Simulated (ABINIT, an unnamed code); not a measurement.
# Ta (Im-3m): electron-phonon coupling, part 5 of 6

Wanted: the coupling constant λ of Ta (Im-3m) at ambient pressure.

ABINIT 10.8.3; DFT PBE, scalar-relativistic, plane waves, PseudoDojo norm-conserving pseudopotentials.

So far, electron-phonon coupling constant: step 10 (coupling on the Fermi surface) 0.790. Also logarithmic mean frequency weighted by the coupling (K): step 10 150. The relaxed cell has a = 3.320 Å (conventional setting).

### 11. Coupling on the Fermi surface

The same sum with Gaussians of 0.14 eV shows how far λ hangs on the way of summing.

Contents of eph.abi:

```
# electron-phonon driver
optdriver 7
eph_task 1
getwfk_filepath "nscfo_WFK"
getddb_filepath "all_DDB"
getdvdb_filepath "all_DVDB"
ddb_ngqpt 4 4 4
eph_intmeth 1
eph_fsmear 0.005
eph_fsewin 0.15
symdynmat 0
dipdip 0
dipquad 0
quadquad 0
ph_ngqpt 12 12 12
ph_nqshift 1
ph_qshift 0.0 0.0 0.0
ph_intmeth 1
ph_smear 3.0 meV
ph_ndivsm 8
ph_nqpath 6
ph_qpath 
    0.0 0.0 0.0
    0.5 -0.5 0.5
    0.0 0.0 0.5
    0.0 0.0 0.0
    0.25 0.25 0.25
    0.5 -0.5 0.5
prtphdos 0

# basis, mesh and filling
ecut 25.0
ngkpt 24 24 24
nshiftk 1
shiftk 0.0 0.0 0.0
istwfk *1
occopt 7
tsmear 0.01
nband 12
nstep 100
diemac 1000000.0
prtebands 0
prtgsr 0

# cell and atoms
acell 5.43274471 5.43274471 5.43274471
rprim 
    -0.5773502692 0.5773502692 0.5773502692
    0.5773502692 -0.5773502692 0.5773502692
    0.5773502692 0.5773502692 -0.5773502692
ntypat 1
znucl 73
natom 1
typat 1
xred 
    0.0 0.0 0.0
pp_dirpath "./pseudo"
pseudos "Ta.upf"
```

Launch:

```
> OMP_NUM_THREADS=1 mpirun -n 4 abinit eph.abi > eph.log
```

eph.abo, the main output file:

```text
[banners, grids, parts of the stress and lines that vanish by symmetry left out]
- input  file    -> eph.abi
- output file    -> eph.abo
- root for input  files -> ephi
- root for output files -> epho

 Symmetries : space group Im -3 m (#229); Bravais cI (body-center cubic)
================================================================================
 Values of the parameters that define the memory need of the present run
     intxc =       0    ionmov =       0      iscf =       7    lmnmax =       8
     lnmax =       8     mgfft =      27  mpssoang =       4    mqgrid =    3001
     natom =       1  nloc_mem =       1    nspden =       1   nspinor =       1
    nsppol =       1      nsym =      48    n1xccc =    2501    ntypat =       1
    occopt =       7   xclevel =       2
-    mband =          12        mffmem =           1         mkmem =         104
       mpw =         749          nfft =       19683          nkpt =         413
================================================================================
================================================================================

--------------------------------------------------------------------------------
------------- Echo of variables that govern the present computation ------------
--------------------------------------------------------------------------------
-
- outvars: echo of selected default values
-   iomode0 =  0 , fftalg0 =312 , wfoptalg0 =  0
-
- outvars: echo of global parameters not present in the input file
-  max_nthreads =    1
-
 -outvars: echo values of preprocessed input variables --------
            acell      5.4327447100E+00  5.4327447100E+00  5.4327447100E+00 Bohr
              amu      1.80947900E+02
        ddb_ngqpt        4    4    4
           dipdip           0
          dipquad           0
             ecut      2.50000000E+01 Hartree
       eph_fsewin      1.50000000E-01 Hartree
       eph_fsmear      5.00000000E-03 Hartree
      eph_intmeth           1
-          fftalg         312
           istwfk        1    0    0    0    0    0    0    0    0    0
                         0    0    1    0    0    0    0    0    0    0
                         0    0    0    0    0    0    0    0    0    0
                         0    0    0    0    0    0    0    0    0    0
                         0    0    0    0    0    0    0    0    0    0
                       outvar_i_n : Printing only first  50 k-points.
              ixc     -101130
              kpt      0.00000000E+00  0.00000000E+00  0.00000000E+00
                       4.16666667E-02  0.00000000E+00  0.00000000E+00
                       8.33333333E-02  0.00000000E+00  0.00000000E+00
                       1.25000000E-01  0.00000000E+00  0.00000000E+00
                       [...]
                       outvar_i_n : Printing only first  50 k-points.
         kptrlatt       24    0    0      0   24    0      0    0   24
          kptrlen      1.30385873E+02
P           mkmem         104
            natom           1
            nband          12
            ngfft          27      27      27
             nkpt         413
            nstep         100
             nsym          48
           ntypat           1
              occ      2.000000  2.000000  2.000000  2.000000  2.000000  2.000000
                       1.000000  0.000000  0.000000  0.000000  0.000000  0.000000
                       2.000000  2.000000  2.000000  2.000000  2.000000  2.000000
                       1.000000  0.000000  0.000000  0.000000  0.000000  0.000000
                       [...]
                       prtocc : prtvol=0, do not print more k-points.
           occopt           7
        optdriver           7
       ph_intmeth        1
        ph_ndivsm           8
         ph_ngqpt       12   12   12
        ph_nqpath           6
         ph_smear      1.10247967E-04 Hartree
        prtebands           0
           prtgsr           0
         prtphdos           0
         quadquad           0
            rprim     -5.7735026920E-01  5.7735026920E-01  5.7735026920E-01
                       5.7735026920E-01 -5.7735026920E-01  5.7735026920E-01
                       5.7735026920E-01  5.7735026920E-01 -5.7735026920E-01
          spgroup         229
        symdynmat        0
           symrel      1  0  0   0  1  0   0  0  1      -1  0  0   0 -1  0   0  0 -1
                      -1 -1 -1   0  0  1   0  1  0       1  1  1   0  0 -1   0 -1  0
                       0  1  0   1  0  0  -1 -1 -1       0 -1  0  -1  0  0   1  1  1
                       0  0  1  -1 -1 -1   1  0  0       0  0 -1   1  1  1  -1  0  0
                       [...]
            typat      1
              wtk        0.00007    0.00087    0.00087    0.00087    0.00087    0.00087
                         0.00087    0.00087    0.00087    0.00087    0.00087    0.00087
                         0.00043    0.00174    0.00347    0.00347    0.00347    0.00347
                         0.00347    0.00347    0.00347    0.00347    0.00347    0.00347
                       [...]
                       outvars : Printing only first  50 k-points.
            znucl       73.00000

================================================================================

 chkinp: Checking input parameters for consistency.

================================================================================
== DATASET  1 ==================================================================
-   mpi_nproc: 4, omp_nthreads: 1 (-1 if OMP is not activated)

--- !DatasetInfo
iteration_state: {dtset: 1, }
dimensions: {natom: 1, nkpt: 413, mband: 12, nsppol: 1, nspinor: 1, nspden: 1, mpw: 749, }
cutoff_energies: {ecut:  25.0, pawecutdg:  -1.0, }
electrons: {nelect:   1.30000000E+01, charge:   0.00000000E+00, occopt:   7.00000000E+00, tsmear:   1.00000000E-02, }
meta: {optdriver: 7, eph_task: 1, }
...

 mkfilename: getwfk from: nscfo_WFK

 mkfilename: getddb from: all_DDB

 mkfilename: getdvdb from: all_DVDB

- Reading GS states from WFK file: nscfo_WFK
- Reading DDB from file: all_DDB
- Reading DVDB from file: all_DVDB

  ==== Info on the Cryst% object ====
 Real(R)+Recip(G) space primitive vectors, cartesian coordinates (Bohr,Bohr^-1):
 R(1)= -3.1365966  3.1365966  3.1365966  G(1)=  0.0000000  0.1594084  0.1594084
 R(2)=  3.1365966 -3.1365966  3.1365966  G(2)=  0.1594084  0.0000000  0.1594084
 R(3)=  3.1365966  3.1365966 -3.1365966  G(3)=  0.1594084  0.1594084  0.0000000
 Unit cell volume ucvol=  1.2343434E+02 bohr^3
 Angles (23,13,12)=  1.09471221E+02  1.09471221E+02  1.09471221E+02 degrees
 Time-reversal symmetry is present
 Reduced atomic positions [iatom, xred, symbol]:
    1)    0.0000000  0.0000000  0.0000000  Ta

 DDB file with 8 blocks has been read.
- Cannot find dielectric tensor and Born effective charges in DDB file: all_DDB
 Values initialized with zeros.
- Cannot find quadrupole tensor in DDB file: all_DDB
 Values initialized with zeros.
       Homogeneous q point set in the B.Z.
 Grid q points  :       64
  1)   0.00000000E+00  0.00000000E+00  0.00000000E+00
  2)   2.50000000E-01  0.00000000E+00  0.00000000E+00
  3)   5.00000000E-01  0.00000000E+00  0.00000000E+00
  4)  -2.50000000E-01  0.00000000E+00  0.00000000E+00
  5)   0.00000000E+00  2.50000000E-01  0.00000000E+00
  6)   2.50000000E-01  2.50000000E-01  0.00000000E+00
  7)   5.00000000E-01  2.50000000E-01  0.00000000E+00
  8)  -2.50000000E-01  2.50000000E-01  0.00000000E+00
  9)   0.00000000E+00  5.00000000E-01  0.00000000E+00
 10)   2.50000000E-01  5.00000000E-01  0.00000000E+00
 11)   5.00000000E-01  5.00000000E-01  0.00000000E+00
 12)  -2.50000000E-01  5.00000000E-01  0.00000000E+00
 13)   0.00000000E+00 -2.50000000E-01  0.00000000E+00
 14)   2.50000000E-01 -2.50000000E-01  0.00000000E+00
[...]
58)   2.50000000E-01  5.00000000E-01 -2.50000000E-01
 59)   5.00000000E-01  5.00000000E-01 -2.50000000E-01
 60)  -2.50000000E-01  5.00000000E-01 -2.50000000E-01
 61)   0.00000000E+00 -2.50000000E-01 -2.50000000E-01
 62)   2.50000000E-01 -2.50000000E-01 -2.50000000E-01
 63)   5.00000000E-01 -2.50000000E-01 -2.50000000E-01
 64)  -2.50000000E-01 -2.50000000E-01 -2.50000000E-01

 The interatomic forces have been obtained

--- Pseudopotential description ------------------------------------------------
- pspini: atom type   1  psp file is ./pseudo/Ta.upf

   2.81919910E+02                                ecore*ucvol(ha*bohr**3)
--------------------------------------------------------------------------------

 Linear tetrahedron method.
 Mesh step:  10.0 (meV) with npts: 9486
 From emin: -59.2 to emax:  35.6 (eV)
 Number of k-points in the IBZ: 413
 Fermi level:   1.33309531E+01 (eV)
 Total electron DOS at Fermi level in states/eV:   1.35745470E+00
 Total number of electrons at eF:   13.0

- Writing electron DOS to file: epho_EDOS

 ==== Fermi surface info ====
 FS integration done with gaussian method and broadening:  0.1 (meV)
 Total number of k-points in the full mesh: 13824
 For spin: 1
    Number of BZ k-points close to the Fermi surface: 13824 [100.0 %]
    Maximum number of bands crossing the Fermi level: 6
    min band: 5
    Max band: 10

 q-point =    0.000000E+00    0.000000E+00    0.000000E+00
 Mode number    Frequency (Ha)  Linewidth (Ha)  Lambda(q,n)
    1        0.000000E+00    0.000000E+00    0.000000E+00
    2        0.000000E+00    0.000000E+00    0.000000E+00
    3        0.000000E+00    0.000000E+00    0.000000E+00

 q-point =    2.500000E-01    0.000000E+00    0.000000E+00
 Mode number    Frequency (Ha)  Linewidth (Ha)  Lambda(q,n)
    1        2.668800E-04    3.344030E-06    4.045874E-01
    2        3.435679E-04    2.523440E-06    1.842222E-01
    3        5.075084E-04    8.993856E-06    3.009079E-01

 q-point =    5.000000E-01    0.000000E+00    0.000000E+00
 Mode number    Frequency (Ha)  Linewidth (Ha)  Lambda(q,n)
    1        3.978816E-04    5.193963E-06    2.827257E-01
    2        6.217714E-04    2.300792E-05    5.128496E-01
    3        6.418209E-04    5.569520E-06    1.165103E-01

 q-point =    2.500000E-01    2.500000E-01    0.000000E+00
 Mode number    Frequency (Ha)  Linewidth (Ha)  Lambda(q,n)
    1        4.108659E-04    6.367405E-06    3.250397E-01
    2        4.641436E-04    9.358475E-06    3.743472E-01
    3        6.609999E-04    1.056498E-05    2.083724E-01

 q-point =    2.500000E-01    2.500000E-01    2.500000E-01
 Mode number    Frequency (Ha)  Linewidth (Ha)  Lambda(q,n)
    1        5.418124E-04    1.736439E-05    5.097249E-01
    2        5.418124E-04    1.736439E-05    5.097249E-01
[...]
q-point =   -2.500000E-01    2.500000E-01    2.500000E-01
 Mode number    Frequency (Ha)  Linewidth (Ha)  Lambda(q,n)
[...]
3        6.355656E-04    1.265398E-05    2.699483E-01

 q-point =    5.000000E-01    5.000000E-01    2.500000E-01
 Mode number    Frequency (Ha)  Linewidth (Ha)  Lambda(q,n)
    1        5.162600E-04    1.421408E-05    4.595745E-01
    2        6.377906E-04    1.365429E-05    2.892591E-01
    3        6.937306E-04    4.733085E-06    8.474942E-02

 q-point =    5.000000E-01    5.000000E-01    5.000000E-01
 Mode number    Frequency (Ha)  Linewidth (Ha)  Lambda(q,n)
    1        7.443077E-04    4.628278E-06    7.199270E-02
    2        7.443077E-04    4.628278E-06    7.199270E-02
    3        7.443077E-04    4.628289E-06    7.199288E-02

 lambda=   0.8915

== END DATASET(S) ==============================================================
================================================================================

 -outvars: echo values of variables after computation
            acell      5.4327447100E+00  5.4327447100E+00  5.4327447100E+00 Bohr
           etotal      0.0000000000E+00
            fcart      0.0000000000E+00  0.0000000000E+00  0.0000000000E+00
           strten      0.0000000000E+00  0.0000000000E+00  0.0000000000E+00
================================================================================
```

This step gave:

* electron-phonon coupling constant: 0.8915
* logarithmic mean frequency weighted by the coupling: 151.6 K

Couplings of single modes at the solved wavevectors; frequencies and widths converted from Hartree. Mode couplings:

| q (fractions) | mode | frequency (cm⁻¹) | lambda | linewidth (GHz) |
| --- | --- | --- | --- | --- |
| 0.25 0 0 | 1 | 58.6 | 0.4046 | 22 |
| 0.25 0 0 | 2 | 75.4 | 0.1842 | 16.6 |
| 0.25 0 0 | 3 | 111.4 | 0.3009 | 59.18 |
| 0.5 0 0 | 1 | 87.3 | 0.2827 | 34.17 |
| 0.5 0 0 | 2 | 136.5 | 0.5128 | 151.4 |
| 0.5 0 0 | 3 | 140.9 | 0.1165 | 36.65 |
| 0.25 0.25 0 | 1 | 90.2 | 0.325 | 41.9 |
| 0.25 0.25 0 | 2 | 101.9 | 0.3743 | 61.58 |
| 0.25 0.25 0 | 3 | 145.1 | 0.2084 | 69.51 |
| 0.25 0.25 0.25 | 1 | 118.9 | 0.5097 | 114.2 |
| 0.25 0.25 0.25 | 2 | 118.9 | 0.5097 | 114.2 |
| 0.25 0.25 0.25 | 3 | 118.9 | 0.5097 | 114.2 |
| -0.25 0.25 0.25 | 1 | 104.3 | 0.3522 | 60.75 |
| -0.25 0.25 0.25 | 2 | 104.3 | 0.3522 | 60.75 |
| -0.25 0.25 0.25 | 3 | 139.5 | 0.2699 | 83.26 |
| 0.5 0.5 0.25 | 1 | 113.3 | 0.4596 | 93.52 |
| 0.5 0.5 0.25 | 2 | 140 | 0.2893 | 89.84 |
| 0.5 0.5 0.25 | 3 | 152.3 | 0.0847 | 31.14 |
| 0.5 0.5 0.5 | 1 | 163.4 | 0.072 | 30.45 |
| 0.5 0.5 0.5 | 2 | 163.4 | 0.072 | 30.45 |
| 0.5 0.5 0.5 | 3 | 163.4 | 0.072 | 30.45 |

ω_log is not in the output file: it is worked out here from the mode couplings with the weights of the stars. The run also writes an interpolated α²F; it is smeared by 3 meV, which distorts soft spectra, and is not used here.

λ sums to 0.89 on the q mesh, where the acoustic modes at Γ count as zero, against 0.79 by tetrahedra; the strongest single coupling, 0.51, is that of mode 2 at q = (0.5 0 0).

### 12. Coupling on the Fermi surface

The same sum with Gaussians of 0.27 eV shows how far λ hangs on the way of summing.

Changes to eph.abi since step 11:

```diff
@@ -8,3 +8,3 @@
 eph_intmeth 1
-eph_fsmear 0.005
+eph_fsmear 0.01
 eph_fsewin 0.15
```

eph.abo, the main output file:

```text
[banners, grids, parts of the stress and lines that vanish by symmetry left out]
- input  file    -> eph.abi
- output file    -> eph.abo
- root for input  files -> ephi
[...]
Symmetries : space group Im -3 m (#229); Bravais cI (body-center cubic)
[...]
mpw =         749          nfft =       19683          nkpt =         413
[...]
== DATASET  1 ==================================================================
[...]
cutoff_energies: {ecut:  25.0, pawecutdg:  -1.0, }
[...]
Total number of k-points in the full mesh: 13824
[...]
lambda=   0.9055
[...]
fcart      0.0000000000E+00  0.0000000000E+00  0.0000000000E+00
           strten      0.0000000000E+00  0.0000000000E+00  0.0000000000E+00
================================================================================

[key lines of the parts left out:]
Fermi level:   1.33309531E+01 (eV)
```

This step gave:

| Property | Result |
| --- | --- |
| electron-phonon coupling constant | 0.9055 |
| logarithmic mean frequency weighted by the coupling | 151.4 K |

Couplings of single modes at the solved wavevectors; frequencies and widths converted from Hartree. Mode couplings:

| q (fractions) | mode | frequency (cm⁻¹) | lambda | linewidth (GHz) |
| --- | --- | --- | --- | --- |
| 0.25 0 0 | 1 | 58.6 | 0.4006 | 21.79 |
| 0.25 0 0 | 2 | 75.4 | 0.2053 | 18.5 |
| 0.25 0 0 | 3 | 111.4 | 0.2737 | 53.83 |
| 0.5 0 0 | 1 | 87.3 | 0.3564 | 43.08 |
| 0.5 0 0 | 2 | 136.5 | 0.5376 | 158.7 |
| 0.5 0 0 | 3 | 140.9 | 0.1243 | 39.1 |
| 0.25 0.25 0 | 1 | 90.2 | 0.3676 | 47.38 |
| 0.25 0.25 0 | 2 | 101.9 | 0.3777 | 62.12 |
| 0.25 0.25 0 | 3 | 145.1 | 0.2214 | 73.86 |
| 0.25 0.25 0.25 | 1 | 118.9 | 0.4625 | 103.7 |
| 0.25 0.25 0.25 | 2 | 118.9 | 0.4625 | 103.7 |
| 0.25 0.25 0.25 | 3 | 118.9 | 0.4625 | 103.7 |
| -0.25 0.25 0.25 | 1 | 104.3 | 0.314 | 54.16 |
| -0.25 0.25 0.25 | 2 | 104.3 | 0.314 | 54.16 |
| -0.25 0.25 0.25 | 3 | 139.5 | 0.2448 | 75.5 |
| 0.5 0.5 0.25 | 1 | 113.3 | 0.3953 | 80.45 |
| 0.5 0.5 0.25 | 2 | 140 | 0.3238 | 100.6 |
| 0.5 0.5 0.25 | 3 | 152.3 | 0.0898 | 33 |
| 0.5 0.5 0.5 | 1 | 163.4 | 0.1234 | 52.19 |
| 0.5 0.5 0.5 | 2 | 163.4 | 0.1234 | 52.19 |
| 0.5 0.5 0.5 | 3 | 163.4 | 0.1234 | 52.19 |

ω_log is not in the output file: it is worked out here from the mode couplings with the weights of the stars. The run also writes an interpolated α²F; it is smeared by 3 meV, which distorts soft spectra, and is not used here.

λ sums to 0.91 on the q mesh, where the acoustic modes at Γ count as zero, against 0.79 by tetrahedra; the strongest single coupling, 0.54, is that of mode 2 at q = (0.5 0 0).

### 13. The ways of summing compared

On a dense enough mesh, tetrahedra and narrow Gaussians give the same coupling.

λ by way of summing:

| Fermi-surface sums | lambda (q mesh) | ω_log (K) |
| --- | --- | --- |
| tetrahedra | 0.7899 | 149.8 |
| Gaussian 0.005 Ha | 0.8915 | 151.6 |
| Gaussian 0.01 Ha | 0.9055 | 151.4 |

On the q mesh λ spans 0.79 to 0.91, so the totals agree within 15 %; the q mesh is not tested by this.

### 14. Transition temperature

The McMillan formula in Allen and Dynes' form turns λ and ω_log into an estimate; the Coulomb term μ* isn't computed, so a range is typed.

From lambda and omega_log of the tetrahedron sum on the q mesh; mu* is typed. Tc by μ*:

| mu* | Tc (K) |
| --- | --- |
| 0.1 | 6.84 |
| 0.13 | 5.5 |
| 0.16 | 4.27 |

With λ = 0.79 (the sum on the mesh) the estimate falls from 6.8 to 4.3 K over the range of μ*; Tc hangs exponentially on λ, whose q mesh was not tested.

[end of part 5 of 6]

[Host names and launcher messages were left out of these logs when they were recorded.]

[Logs are printed without paths, hosts, clocks, repeated set-up lines and the standing remarks that a program may print on its own settings, such as how far it seeks lower states.]

[Hosts, paths, dates, database ids (printed as entryN), source tags and the programs' standing remarks are cut or masked in the printed files.]
